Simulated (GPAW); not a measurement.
# KCl: rise of the electronic dielectric function over the RPA from a bootstrap −α/q² kernel

I want to know how far electron–hole attraction lifts the dielectric function of KCl in its transparent range, where it sets the refractive index of a window. The RPA leaves this attraction out. A long-range kernel −α/q² imitates it by moving absorption strength to lower energy. I have a full matrix solution with such a kernel and want to see whether a closed formula gives a rise of the same size. "Static" here means the zero-frequency response of the electrons, with the ions held fixed.

## From the Dyson equation to a closed formula

I start from the response without the long-range Coulomb term, in atomic units:

χ̄ = χ₀ + χ₀(v̄ + f_xc)χ̄

ε = 1 − v₀χ̄₀₀, v₀ = 4π/q²

Here χ₀ is the response of independent particles, and v̄ is the Coulomb interaction on the finite reciprocal-lattice vectors only, which produces the local fields.

My first approximation is to let f_xc = −α/q² act on the head alone, the element with both reciprocal-lattice vectors zero. The kernel is largest there, and the head then obeys exactly

1/χ̄₀₀ = 1/χ̄₀₀(RPA) − f_xc

Since χ̄₀₀ = −(ε − 1)q²/4π, this becomes

ε − 1 = (ε_RPA − 1) / [1 − (α/4π)(ε_RPA − 1)]

The bootstrap condition f_xc = ε⁻¹(0)/χ₀(0) fixes the strength:

α/4π = 1/[ε(0)(ε_IP(0) − 1)]

It contains the constant ε_IP without local fields. With x = ε_RPA(0) − 1 and x₀ = ε_IP(0) − 1, the two relations combine to

x₀ε² − bε + x = 0, b = x + x₀ + xx₀

I take the larger root, because the smaller one lies below 1, which a static dielectric constant of this crystal cannot do.

## Inputs

| quantity | symbol | value | unit | origin |
| --- | --- | --- | --- | --- |
| origin of the cell | cell | measured (diffraction) | – | structure |
| k-point mesh of the calculation | k | 14×14×14 | – | setting of the run |
| cutoff for local fields | E_LF | 60 | eV | setting of the run |
| Lorentzian broadening of the spectrum | η | 0.1 | eV | setting of the run |
| least direct gap on the mesh, scissors shift included | E_g^dir | 5.749 | eV | computed [1] |
| scissors shift in both calculations | Δ | 1 | eV | chosen condition |
| static RPA dielectric constant with local fields | ε_RPA(0) | 2.167 | – | computed [2] |
| photon energy below the edge | E_b | 4.038 | eV | chosen condition |
| RPA ε₁ there | ε_RPA(E_b) | 2.385 | – | computed [2] |
| static constant without local fields (independent particles) | ε_IP(0) | 2.532 | – | computed [2] |

[1] Computed: GPAW 26.7.0, DFT, LDA, plane-wave PAW (GPAW data sets), scalar-relativistic, bands on a dense mesh at fixed density.

[2] Computed: GPAW 26.7.0, DFT, LDA, plane-wave PAW (GPAW data sets), scalar-relativistic, linear-response TDDFT, optical limit.

The cell is a measured one; starting structures of one or more of the runs came from the Crystallography Open Database.

## Static constant

The two susceptibilities are

x = 2.167 − 1 = 1.167

x₀ = 2.532 − 1 = 1.532

For a quick first pass I ignore the difference between them. Setting x₀ = x reduces the quadratic to (ε − 1)² = εx, so

ε⁽¹⁾(0) = 1 + x/2 + √(x²/4 + x) = 1 + 1.167/2 + √1.507 = 2.811

The shortcut is doubtful here, because local fields take 2.532 − 2.167 = 0.365 off the dielectric constant, about a quarter of x₀. Too small a denominator makes α too large. I therefore keep x₀:

b = 1.167 + 1.532 + 1.167 × 1.532 = 4.487

ε(0) = [b + √(b² − 4xx₀)]/(2x₀)

ε(0) = [4.487 + √(4.487² − 7.151)]/(2 × 1.532) = (4.487 + 3.603)/(2 × 1.532) = 2.640

The rise over the RPA is

δε = 2.640 − 2.167 = 0.473

and the strength of the kernel, a pure number, is

α = 4π/[ε(0)x₀] = 4π/(2.640 × 1.532) = 3.11

## Below the edge

I keep the same static α at E_b = 4.038 eV. This is 1.711 eV below the least direct gap of the calculation, many times the broadening, so I use the real part of ε alone:

ε(E_b) = 1 + (2.385 − 1)/[1 − 3.11 × (2.385 − 1)/(4π)]

ε(E_b) = 1 + 1.385/0.6572 = 3.107

n(E_b) = √3.107 = 1.763

The rise is now 3.107 − 2.385 = 0.722, larger than at zero frequency because ε_RPA − 1 is larger and the denominator is smaller.

A bound exciton would appear where that denominator vanishes below the edge, which requires

ε_c = 1 + 4π/α = 1 + 4π/3.11 = 5.04

From its value at E_b, the RPA function would have to more than double before the edge. At a three-dimensional band edge it stays finite, so binding is not assured. I use no value at the edge and leave the point open. Even if the condition were met, one static α could not give a series of bound states.

## Against the full matrix solution

| quantity | this estimate | held against | unit | estimate less reference |
| --- | --- | --- | --- | --- |
| static constant, against the full matrix solution with the kernel on all reciprocal-lattice vectors | 2.640 | 2.726 (a) | – | −0.086 (−3.2 %) |
| static constant with ε₀ ≈ ε_RPA, same reference | 2.811 | 2.726 (a) | – | +0.085 (+3.1 %) |
| rise over the RPA | 0.473 | 0.559 (a) | – | −0.0860 (−15.4 %) |
| ε₁ below the edge | 3.107 | 3.221 (a) | – | −0.11 (−3.5 %) |

(a) Full calculation, as in [2].

The inputs come from the same kind of calculation as the reference, and ε_RPA already holds most of the answer. The fair measure is therefore the rise, which my formula puts 15 % too low at zero frequency and about 14 % too low at E_b.

The approximation I made at the head has the right sign to explain this. In the full solution the kernel also acts on the finite reciprocal-lattice vectors, where it offsets part of the Coulomb interaction and weakens the local fields. To size the effect, I assume that it offsets the same fraction there as in the head, α/4π, or about a quarter. At most a quarter of the 0.365 then comes back, roughly 0.09, since local fields grow less than in proportion to the interaction. The quadratic passes a change of x on to ε with the factor

dε/dx = [(1 + x₀)ε − 1]/(2x₀ε − b) ≈ 5.7/3.6 ≈ 1.6

Under this assumption the upper bound is roughly 0.14, against a static miss of 0.086. The neglected elements could therefore account for the whole miss, but the argument does not prove that they do.

The first pass misses by almost the same amount on the other side, but it is no equal rival. Its overlarge α adds 2.811 − 2.640 = 0.171, which is about twice the static miss of the better formula and so carries it past the reference. Its closeness rests on two errors of opposite sign.

## What this says about KCl

The kernel raises the computed dielectric function by about half a unit at zero frequency and by 0.7 to 0.8 at E_b. The closed formula is good for the size of the rise, but not for its second figure. A likely reason lies in the ionic crystal: the valence electrons sit mostly on the chloride ions, so the response is uneven within the cell and local fields are strong. A kernel confined to the average field cannot weaken them, as the full kernel does.

None of this makes the higher value the better one for real KCl. The comparison tests the closed formula against the full matrix solution, not the kernel against the crystal. Both calculations rest on the same chosen shift of 1 eV, and a wider gap would lower the response in both. The gap therefore has to be settled before the refractive index can be trusted.

Wall times in the study that this comes from, which may hold more runs than are used here (GPAW, LDA, KCl, 2 atoms, cutoff 450 eV), all on 1 thread of Arm Neoverse V1, shared host:

| run | k-mesh | local-field cutoff | runs | wall time |
| --- | --- | --- | --- | --- |
| SCF | 6×6×6 | – | 1 | 5.4 s |
| states at fixed density | 14×14×14 | – | 1 | 3.6 min |
| dielectric function | 14×14×14 | 60 eV | 2 | 23 s each |

Each time is that of one step. Some steps read the files of earlier runs, which need not all be listed here.
